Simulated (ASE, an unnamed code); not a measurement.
# R-3 (COD entry) BaTiB2O6, displaced supercell (120 atoms) in motion, part 3 of 3

Wanted: a short trajectory of R-3 (COD entry) BaTiB2O6, displaced supercell (120 atoms) with its pair distributions.

unnamed code; Kohn-Sham DFT, PBE, PAW (set soft_2), plane waves.

The cell: 12 Ba, 12 Ti, 24 B and 72 O. The Brillouin zone is sampled at Γ only, in a cell whose shortest periodic width is 9 Å. Spin–orbit coupling is left out.

So far. Step 3 (Dynamics started at 900 K): Over the second half of 160 fs the temperature averages 596 K, rising from about 548 to 629 K (means over the first and last quarter of that half). The conserved energy stays within 0.13 meV/atom, peak to peak. From first frame to last O has the largest mean square displacement, 0.054 Å² at the end; the farthest move is 0.44 Å.

## 5. Single point at the last frame

The last frame is solved once more, with the analyses that the dynamics left out.

Contents of input.yaml:

```yaml
crystal:
  lattice:
    - [10.041, -0.0502, 0.0]
    - [-5.06398, 8.72086, 0.0]
    - [0.0, 0.0, 16.3844]
  atoms:
    - { symbol: Ba, position: [0.99968, 0.98288, 0.0012] }
    - { symbol: Ba, position: [0.32732, 0.18678, 0.33038] }
    - { symbol: Ba, position: [0.15457, 0.33395, 0.67176] }
    - { symbol: Ti, position: [0.17646, 0.33421, 0.15774] }
    - { symbol: Ti, position: [0.4885, 0.01233, 0.50057] }
    - { symbol: Ti, position: [0.34432, 0.1596, 0.83453] }
    - { symbol: B, position: [0.99991, 0.01456, 0.23403] }
    - { symbol: B, position: [0.34079, 0.17506, 0.56118] }
    - { symbol: B, position: [0.18761, 0.33823, 0.90408] }
    - { symbol: B, position: [0.00168, 0.99165, 0.76247] }
    - { symbol: B, position: [0.33685, 0.17003, 0.095] }
    - { symbol: B, position: [0.15896, 0.3279, 0.42363] }
    - { symbol: O, position: [0.05138, 0.16596, 0.23455] }
    - { symbol: O, position: [0.34972, 0.401, 0.22774] }
    - { symbol: O, position: [0.11462, 0.46921, 0.21545] }
    - { symbol: O, position: [0.40369, 0.32533, 0.57399] }
    - { symbol: O, position: [0.19154, 0.07224, 0.54434] }
    - { symbol: O, position: [0.43285, 0.1116, 0.57538] }
    - { symbol: O, position: [0.25769, 0.49628, 0.90531] }
    - { symbol: O, position: [0.027, 0.23459, 0.9019] }
    - { symbol: O, position: [0.28084, 0.28072, 0.90727] }
    - { symbol: O, position: [0.45555, 0.34294, 0.76073] }
    - { symbol: O, position: [0.14818, 0.10702, 0.75953] }
    - { symbol: O, position: [0.38411, 0.02969, 0.75982] }
    - { symbol: O, position: [0.29316, 0.00885, 0.09269] }
    - { symbol: O, position: [0.49541, 0.26678, 0.09503] }
    - { symbol: O, position: [0.22233, 0.20124, 0.10811] }
    - { symbol: O, position: [0.08555, 0.17497, 0.42392] }
    - { symbol: O, position: [0.31475, 0.41976, 0.4139] }
    - { symbol: O, position: [0.06572, 0.39443, 0.42679] }
    - { symbol: Ba, position: [0.03218, 0.52553, 0.00477] }
    - { symbol: Ba, position: [0.32655, 0.66425, 0.33314] }
    - { symbol: Ba, position: [0.15295, 0.83786, 0.65931] }
    - { symbol: Ti, position: [0.17815, 0.83584, 0.17653] }
    - { symbol: Ti, position: [0.47887, 0.49634, 0.50073] }
    - { symbol: Ti, position: [0.32929, 0.66226, 0.83391] }
    - { symbol: B, position: [0.99789, 0.50587, 0.22824] }
    - { symbol: B, position: [0.3489, 0.68909, 0.56176] }
    - { symbol: B, position: [0.15182, 0.8217, 0.90015] }
    - { symbol: B, position: [0.99213, 0.49552, 0.77347] }
    - { symbol: B, position: [0.34409, 0.6607, 0.1013] }
    - { symbol: B, position: [0.15673, 0.83165, 0.42118] }
    - { symbol: O, position: [0.0494, 0.65193, 0.24345] }
    - { symbol: O, position: [0.34156, 0.91035, 0.24994] }
    - { symbol: O, position: [0.09813, 0.94699, 0.2318] }
    - { symbol: O, position: [0.40246, 0.84294, 0.58353] }
    - { symbol: O, position: [0.18685, 0.57848, 0.5623] }
    - { symbol: O, position: [0.43249, 0.62031, 0.56805] }
    - { symbol: O, position: [0.23646, 0.98294, 0.90031] }
    - { symbol: O, position: [0.99674, 0.74039, 0.91194] }
    - { symbol: O, position: [0.23469, 0.75173, 0.9047] }
    - { symbol: O, position: [0.45547, 0.83209, 0.76925] }
    - { symbol: O, position: [0.14927, 0.58833, 0.77156] }
    - { symbol: O, position: [0.38103, 0.53573, 0.76912] }
    - { symbol: O, position: [0.28054, 0.51563, 0.07426] }
    - { symbol: O, position: [0.49392, 0.75511, 0.09385] }
    - { symbol: O, position: [0.25988, 0.73681, 0.10554] }
    - { symbol: O, position: [0.09386, 0.67354, 0.43042] }
    - { symbol: O, position: [0.30946, 0.93074, 0.42418] }
    - { symbol: O, position: [0.06445, 0.89195, 0.41325] }
    - { symbol: Ba, position: [0.48255, 0.97585, 0.9983] }
    - { symbol: Ba, position: [0.83231, 0.16682, 0.33241] }
    - { symbol: Ba, position: [0.67604, 0.32006, 0.66838] }
    - { symbol: Ti, position: [0.66755, 0.31416, 0.16122] }
    - { symbol: Ti, position: [0.98944, 0.99103, 0.48894] }
    - { symbol: Ti, position: [0.83828, 0.15405, 0.83667] }
    - { symbol: B, position: [0.50413, 0.00933, 0.24829] }
    - { symbol: B, position: [0.83679, 0.15801, 0.56324] }
    - { symbol: B, position: [0.68845, 0.34127, 0.89881] }
    - { symbol: B, position: [0.4909, 0.97907, 0.76738] }
    - { symbol: B, position: [0.83698, 0.15754, 0.10321] }
    - { symbol: B, position: [0.66625, 0.33866, 0.43399] }
    - { symbol: O, position: [0.56146, 0.16285, 0.24816] }
    - { symbol: O, position: [0.84706, 0.38357, 0.23869] }
    - { symbol: O, position: [0.61422, 0.44698, 0.22457] }
    - { symbol: O, position: [0.90314, 0.31512, 0.57025] }
    - { symbol: O, position: [0.67484, 0.07185, 0.56641] }
    - { symbol: O, position: [0.93166, 0.0968, 0.57944] }
    [... 36 atom lines left out ...]
    - { symbol: O, position: [0.80044, 0.51106, 0.09396] }
    - { symbol: O, position: [0.00981, 0.77749, 0.10636] }
    - { symbol: O, position: [0.73991, 0.72111, 0.10436] }
    - { symbol: O, position: [0.591, 0.67329, 0.4185] }
    - { symbol: O, position: [0.80779, 0.93378, 0.42335] }
    - { symbol: O, position: [0.55073, 0.88048, 0.43482] }
kpoints:
  mp_grid: { grid: [1, 1, 1] }
hamiltonian:
  xc: pbe
scf:
  occupations: { method: fermi_dirac, width: 0.025 }
output:
  forces: true
  stress: true
  populations: intrinsic
  dos:
    method: { smearing: { sigma: 0.08 } }
    de: 0.1
    projected: { site_lists: { B: [B], Ba: [Ba], O: [O], Ti: [Ti] } }
  eigenvalues: true
  write_density: true
  write_potential: true
  volumetric_format: npy
```

Command:

```console
$ dft run input.yaml --threads 4 --pin off --max-ram 8192MiB --backend cpu --events-out ev --progress --plain --runs-dir out
```

Numbers of over 12 decimals in the logs are rounded to 6 here.

Output:

```text
[...]
Crystal: 120 atoms, lattice volume = 1430.554 Å³
Basis set: ecut = 420 eV, 27917 PW (Γ), exchange–correlation on 144×144×240 points (8 copies of the dense FFT grid, shifted against one another)
Bands: 504, of which v1, the nominal top of the filled ones, is band 384 counted from 1 (383 counted from 0)
Symmetry: 1 space group operations
[...]
k-points: 1
[...]
SCF iter   1: F=—  HF=-146136.705359 eV  |F-HF|=—  |Δ(HF+E_count)|=         —  Δρ=3.49e-3  dr2=1.73e-1  ethr=1.77e-3  ⟨swp⟩=6.0  Hψ=2167  notcnv=0  defer=65
[...]
SCF iter  11: F=-146136.702423 eV  HF=-146136.702423 eV  |F-HF|=3.73e-9  |Δ(HF+E_count)|=   8.73e-9  Δρ=1.22e-6  dr2=2.14e-8  ethr=1.30e-11  ⟨swp⟩=7.0  Hψ=2812  notcnv=0
SCF 1 converged in 11 iterations: F = -146136.702423 eV  dr2 = 2.14e-8
[...]
SCF converged after 11 iterations
Free energy (F): -146136.702423 eV
[...]
Internal energy: -146136.702423 eV  (E = F + TS)
E sigma→0 (E₀):  -146136.702423 eV
Fermi energy:    8.081379 eV
[...]
--- Forces (eV/Å), atoms counted from 1 ---
  atom   1  Ba    -0.05404413     0.08668600    -0.29627387
  atom   2  Ba     0.39972045    -0.75950297     0.12252719
  atom   3  Ba     0.17594725     0.25580253     0.01093229
  atom   4  Ti    -2.68618287     1.66888847     1.20221494
  atom   5  Ti     1.25633014    -1.73732973    -1.03772946
  atom   6  Ti    -0.35486448     1.45073024    -0.20401528
  atom   7  B      2.36661178    -2.17786684     1.18965828
  atom   8  B      0.28273774    -1.39466230     0.18248188
  atom   9  B     -1.32837540    -0.24398223    -0.56396895
  atom  10  B     -1.19261060     0.30536541     0.57877891
  atom  11  B      2.31603352    -3.59476061     1.17277177
  atom  12  B     -1.66177193     1.70453984     0.53089493
  atom  13  O      0.14954830     1.70957135    -0.59457529
  atom  14  O      0.99544934     0.78525028    -0.48359470
[...]
atom 119  O      0.82997417    -0.20932503     1.51758463
  atom 120  O      0.21821825     0.00839798     0.75978950
  max |Σ_I F_I| component: 2.32e-5 eV/Å
--- Stress (GPa, compression-positive) ---
        3.379871       0.864579      -1.132749
        0.864567       6.364077       0.056709
       -1.132750       0.056713       3.918463
  P = ⅓ Tr σ = 4.5541 GPa (45.541 kbar)
--- Band table (eV) ---
[...]
--- intrinsic populations: 120 sites ---
  site symbol       q [e]
     0     Ba      8.1451
     1     Ba      8.1437
     2     Ba      8.1531
[...]
119      O      6.7414
  spilling = -0.000000 (of n_electrons = 768.000000)
```

Wall time 36 s (4 threads of Arm Neoverse V2, shared host); peak memory 2.3 GiB.

The run gave:

```
free energy                                      : -146136.7024 eV
free energy per atom                             : -1217.8059 eV/atom
SCF cycles                                       : 11
pressure                                         : 4.554 GPa
r.m.s. force component                           : 1.096 eV/Å
longest force                                    : 4.434 eV/Å
Fermi energy                                     : 8.081 eV
gap (highest filled to lowest empty level) : 2.224 eV
```

Neighbours are counted within 1.83 Å (O-B), 3.73 Å (O-Ba), 2.64 Å (O-Ti), the cutoffs taken from the dynamics.

Length of the force by element and coordination:

| element | coordination | atoms | mean length of the force (eV/Å) | spread | least | most |
| --- | --- | --- | --- | --- | --- | --- |
| B | all | 24 | 2.37 | 0.920 | 1.01 | 4.43 |
| Ba | all | 12 | 0.532 | 0.256 | 0.238 | 1.03 |
| Ba | 12 | 10 | 0.492 | 0.256 | 0.238 | 1.03 |
| Ba | 13 | 2 | 0.731 | 0.136 | 0.596 | 0.867 |
| O | all | 72 | 1.59 | 0.831 | 0.119 | 3.96 |
| O | 4 | 70 | 1.61 | 0.833 | 0.119 | 3.96 |
| O | 5 | 2 | 0.927 | 0.348 | 0.579 | 1.27 |
| Ti | all | 12 | 1.69 | 0.735 | 0.537 | 3.38 |

Intrinsic-atomic-orbital charges by element and coordination:

| element | coordination | atoms | mean charge (e) | spread | least | most |
| --- | --- | --- | --- | --- | --- | --- |
| B | all | 24 | 0.466 | 0.0136 | 0.440 | 0.506 |
| Ba | all | 12 | 1.85 | 0.0045 | 1.84 | 1.86 |
| Ba | 12 | 10 | 1.85 | 0.0044 | 1.84 | 1.86 |
| Ba | 13 | 2 | 1.85 | 0.0034 | 1.85 | 1.86 |
| O | all | 72 | -0.697 | 0.0458 | -0.787 | -0.598 |
| O | 4 | 70 | -0.697 | 0.0464 | -0.787 | -0.598 |
| O | 5 | 2 | -0.694 | 0.0201 | -0.714 | -0.674 |
| Ti | all | 12 | 1.40 | 0.013 | 1.37 | 1.42 |

Density of states as counts of states in windows of 1 eV (from the Fermi level), total and the larger projections:

| from (eV) | to (eV) | total | O p | Ti d | B p | Ba p |
| --- | --- | --- | --- | --- | --- | --- |
| -14 | -12 | 0.0 | 0.0 | 0.0 | 0.0 | 0.0 |
| -12 | -11 | 72.0 | 3.4 | 0.2 | 0.7 | 66.9 |
| -11 | -9 | 0.0 | 0.0 | 0.0 | 0.0 | 0.0 |
| -9 | -8 | 13.1 | 9.1 | 1.0 | 0.2 | 0.1 |
| -8 | -7 | 38.4 | 27.4 | 2.7 | 1.8 | 0.2 |
| -7 | -6 | 61.5 | 42.9 | 5.3 | 7.6 | 0.6 |
| -6 | -5 | 72.6 | 52.1 | 2.2 | 11.7 | 1.2 |
| -5 | -4 | 40.4 | 31.1 | 5.6 | 1.8 | 0.4 |
| -4 | -3 | 79.5 | 69.1 | 5.1 | 1.4 | 0.7 |
| -3 | -2 | 83.1 | 77.6 | 1.7 | 0.7 | 0.8 |
| -2 | -1 | 43.4 | 41.5 | 0.6 | 0.2 | 0.2 |
| -1 | 0 | 0.1 | 0.1 | 0.0 | 0.0 | 0.0 |
| 0 | 1 | 0.1 | 0.0 | 0.1 | 0.0 | 0.0 |
| 1 | 2 | 57.4 | 7.5 | 46.2 | 1.7 | 0.0 |
| 2 | 3 | 17.9 | 3.0 | 13.0 | 0.8 | 0.0 |
| 3 | 4 | 22.2 | 3.0 | 10.1 | 3.4 | 0.0 |
| 4 | 5 | 49.1 | 8.8 | 17.4 | 5.7 | 0.0 |

The curve was stored every 0.10 eV, coarse against its broadening of 0.08 eV, so these counts are rough.

Between -26 and -14 eV lie 145 more states.

The stored curve holds about 649 of the 768 electrons; the rest, give or take the few that broadening carries across the Fermi level, lie in deeper levels below its range.

The levels nearest the highest filled one (over half full), pooled over k-points and spins:

| level less the highest filled one (eV) | occupation |
| --- | --- |
| -0.393 | 2 |
| -0.350 | 2 |
| -0.318 | 2 |
| -0.144 | 2 |
| -0.0032 | 2 |
| 0 | 2 |
| 2.22 | 0 |
| 2.24 | 0 |
| 2.32 | 0 |
| 2.38 | 0 |
| 2.40 | 0 |
| 2.45 | 0 |

Valence density in the ac plane at fractional y = 0.166, with atoms of Ba and Ti and B and O within 0.2 Å of it. It is the smooth field of the valence electrons, not physical close to the nuclei.

Ten steps, logarithmic in the rise over the least value, from '0' (0.0 e/Å³) to '9' (7.8 e/Å³), each cell a mean:
```
1111000000000111000000000001
5421122211113432111222111235
6421123345544443111233455446
3210112489984221001124899843
1112343478973110123434788632
1125775322222211246653222222
1123554210011111134432000111
1111110000000011222100000000
2111000001112222221111111122
5310012333456653112333334456
4211134554467753112444444555
2111123443333322222222222222
3455311100000135775310000001
5898521011000136997421111012
4676422455431123554223555422
1121125655653100111245555642
2221124655653234431135655542
6875212344422468874112444324
8986310000001368863100000024
4543222110000123322111011012
1113567543332211135554333321
1113688754444321258986544543
1011344433333211135764333322
0011000000000000011111000000
```
Columns run along a (10.0 Å), rows up along c (16.4 Å). Atoms in or near the plane, at fractional coordinates: Ba at (0.33, 0.33), Ti at (0.34, 0.83), B at (0.34, 0.56), B at (0.34, 0.10), O at (0.05, 0.23), O at (0.09, 0.42), Ba at (0.83, 0.33), Ti at (0.84, 0.84), B at (0.84, 0.56), B at (0.84, 0.10), O at (0.56, 0.25), O at (0.70, 0.09), O at (0.61, 0.44).

Electrostatic potential energy in the ac plane at fractional y = 0.166, with atoms of Ba and Ti and B and O within 0.2 Å of it. With pseudopotentials it is smooth inside the atoms' cores, unlike the true potential.

Ten even steps from '_' (-34 eV) to '@' (13 eV), each cell a mean:
```
@@@@@@@@@@@@@@@@@@@@@@@@@@@@@@@@@@@@@@@@@@@@@@@@@@@@@@@@
%%@@@@@@@@@@@@@@@@@@@@@@@@@@@@@@@@@@@@@@@@@@@@@@@@@@@@%%
**%%@@@@@@@@@@%%##++++##%%%%@@@@@@@@@@@@@@%%**++++##%%**
@@@@@@@@@@@@%%++::____..**%%@@@@@@@@@@@@%%++..____::**%%
@@@@@@@@@@@@%%**--....--**%%@@@@@@@@@@@@%%**--....--##@@
@@@@@@%%++==##@@%%####%%@@@@@@@@@@@@##++%%@@%%%%%%%%@@@@
@@@@@@@@%%%%@@@@@@@@@@@@@@@@@@@@@@@@@@%%@@@@@@@@@@@@@@@@
@@%%%%%%@@@@@@@@@@@@@@@@@@@@@@%%%%%%%%@@@@@@@@@@@@@@@@@@
@@@@@@@@@@@@@@@@@@@@@@@@@@@@@@@@%%%%%%@@@@@@@@@@@@@@@@@@
%%@@@@@@@@@@@@%%**==++##++++%%@@@@@@@@@@@@%%**--==####**
@@@@@@@@@@@@%%##..____======##@@@@@@@@@@%%##::____==####
@@@@@@@@@@@@@@%%##****%%@@@@@@@@@@@@@@@@@@@@##****%%@@@@
@@%%##%%@@@@@@@@@@@@@@@@@@@@@@%%++++##@@@@@@@@@@@@@@@@@@
##..__..##@@@@@@@@@@@@@@@@@@@@++____==@@@@@@@@%%@@@@@@@@
@@**==++%%@@%%**++==++##%%@@@@@@%%##@@@@%%**++====**%%@@
@@@@@@@@@@%%++..____..==##@@@@@@@@@@@@%%**::______::++%%
@@@@@@@@@@%%++::____..==##@@@@@@@@@@@@%%**--..__..--**%%
++--==%%@@@@%%##**++**%%@@@@++....++@@@@%%##**++**##%%@@
::__..**@@@@@@@@@@@@@@@@@@@@**::::**@@@@@@@@@@@@@@@@@@%%
@@%%%%@@@@@@@@@@@@@@@@@@@@@@@@@@%%%%@@@@@@@@@@@@@@@@@@@@
@@@@@@@@%%++++####++**%%@@@@@@@@@@@@%%####%%**====##@@@@
@@@@@@@@**....--..____++%%@@@@@@@@%%::__..++::____==%%@@
@@@@@@@@@@%%%%%%**==++%%@@@@@@@@@@@@##++**%%##****%%@@@@
@@@@@@@@@@@@@@@@@@@@@@@@@@@@@@@@@@@@@@@@@@@@@@@@@@@@@@@@
```
Columns run along a (10.0 Å; values clipped at the 3rd and 97th percentile), rows up along c (16.4 Å). Atoms in or near the plane, at fractional coordinates: Ba at (0.33, 0.33), Ti at (0.34, 0.83), B at (0.34, 0.56), B at (0.34, 0.10), O at (0.05, 0.23), O at (0.09, 0.42), Ba at (0.83, 0.33), Ti at (0.84, 0.84), B at (0.84, 0.56), B at (0.84, 0.10), O at (0.56, 0.25), O at (0.70, 0.09), O at (0.61, 0.44).

Mean intrinsic-atomic-orbital charges: B +0.47, Ba +1.85, O -0.70, Ti +1.40 e. The largest share in the top eV of filled states is O p (97 % of the projected weight), and in the lowest eV of empty states Ti d (82 % of the projected weight).

A closer look about O107, whose charge lies farthest from its element's mean: 15 atoms, nearest first, numbered in the order of the input, with positions taken from that point.

| atom | x | y | z | distance (Å) | bonds | intrinsic-atomic-orbital charge (e) | Fx | Fy | Fz (eV/Å) |
| --- | --- | --- | --- | --- | --- | --- | --- | --- | --- |
| O107 | 0.00 | 0.00 | 0.00 | 0.00 | 4 | -0.60 | -0.90 | -1.24 | 0.13 |
| B98 | 1.11 | 0.72 | 0.01 | 1.32 | 3 | 0.47 | 2.64 | -2.53 | 1.02 |
| Ti35 | -1.45 | -0.68 | -0.96 | 1.87 | 6 | 1.41 | 1.68 | 0.14 | -1.51 |
| O106 | 0.99 | 2.01 | -0.02 | 2.25 | 4 | -0.69 | 0.46 | 3.87 | -0.51 |
| O108 | 2.36 | 0.11 | 0.34 | 2.38 | 4 | -0.78 | -0.22 | 0.25 | -0.57 |
| O16 | -1.34 | -2.17 | 0.24 | 2.57 | 4 | -0.64 | -1.52 | 1.24 | 0.21 |
| O48 | -2.55 | 0.40 | 0.14 | 2.58 | 4 | -0.65 | 1.12 | -0.03 | -0.17 |
| O90 | -0.17 | -1.65 | -2.14 | 2.71 | 4 | -0.75 | 2.25 | -0.44 | -0.12 |
| O118 | -1.22 | 0.85 | -2.31 | 2.75 | 4 | -0.73 | 0.61 | -0.28 | 1.14 |
| Ba93 | -1.17 | 2.36 | 1.60 | 3.08 | 12 | 1.86 | -0.53 | -0.24 | 0.32 |
| B72 | 1.23 | -2.07 | -2.06 | 3.16 | 3 | 0.47 | -1.62 | 1.06 | 0.15 |
| Ba63 | 1.42 | -2.23 | 1.78 | 3.19 | 12 | 1.84 | -0.29 | 0.19 | -0.15 |
| B102 | -1.36 | 2.18 | -1.99 | 3.25 | 3 | 0.46 | -2.04 | 0.33 | -2.37 |
| O113 | -0.35 | 0.26 | 3.24 | 3.26 | 4 | -0.68 | 2.19 | 2.01 | 0.14 |
| O89 | 2.29 | -1.22 | -2.10 | 3.33 | 4 | -0.69 | -1.00 | -0.29 | -0.13 |

The column of bonds counts only the pairs O-B within 1.83 Å, O-Ba within 3.73 Å, O-Ti within 2.64 Å; other neighbours, such as metal atoms beside each other in a compound, aren't counted, and periodic images can show an atom twice.

## 6. What came out

```
mean temperature, second half                                : 596.5 K
temperature swing, second half                               : 39.41 K
mean pressure, second half                                   : 5.119 GPa
slope of the conserved energy against time, by least squares : 0.0415 meV/atom/ps
free energy per atom                                         : -1217.8059 eV/atom
density                                                      : 4.218 g/cm³
pressure                                                     : 4.554 GPa
r.m.s. force component                                       : 1.096 eV/Å
gap (highest filled to lowest empty level)             : 2.224 eV
wall time of the 3 DFT runs                                  : 34 min
```

**Reading.** Over the second half of 160 fs the temperature averages 596 K, rising from about 548 to 629 K (means over the first and last quarter of that half). The conserved energy stays within 0.13 meV/atom, peak to peak. The mean temperature of 596 K lies well off the 900 K of the input: without a thermostat, part of the starting kinetic energy flows into potential energy (about half from a start near a minimum). The count of bonds goes from 288 in the first frame to 290 in the last, by one set of cutoffs: 0 pairs passed out of them and 2 came within. The run spans 0.16 ps, too short for its means to be equilibrium values. With the cutoffs above, all B atoms have 3, 83 % of Ba atoms have 12, 97 % of O atoms have 4 and all Ti atoms have 6 bonded neighbours. Counting bonds to B alone, not to Ti, 0 % of the oxygens join two of these atoms and 100 % one.

Between filled and empty levels lie 2.22 eV at Γ alone; the mesh holds the band edges only if they fold onto it, so the gap at this level can be narrower or closed.

What to keep in mind: The pressure of 4.6 GPa is that of one thermal frame at a volume set beforehand, without the kinetic term.

[Logs are printed without paths, hosts, clocks, repeated set-up lines and the standing remarks that a program may print on its own settings, such as how far it seeks lower states.]

[Hosts, paths, dates, database ids (printed as entryN), source tags and the programs' standing remarks are cut or masked in the printed files.]
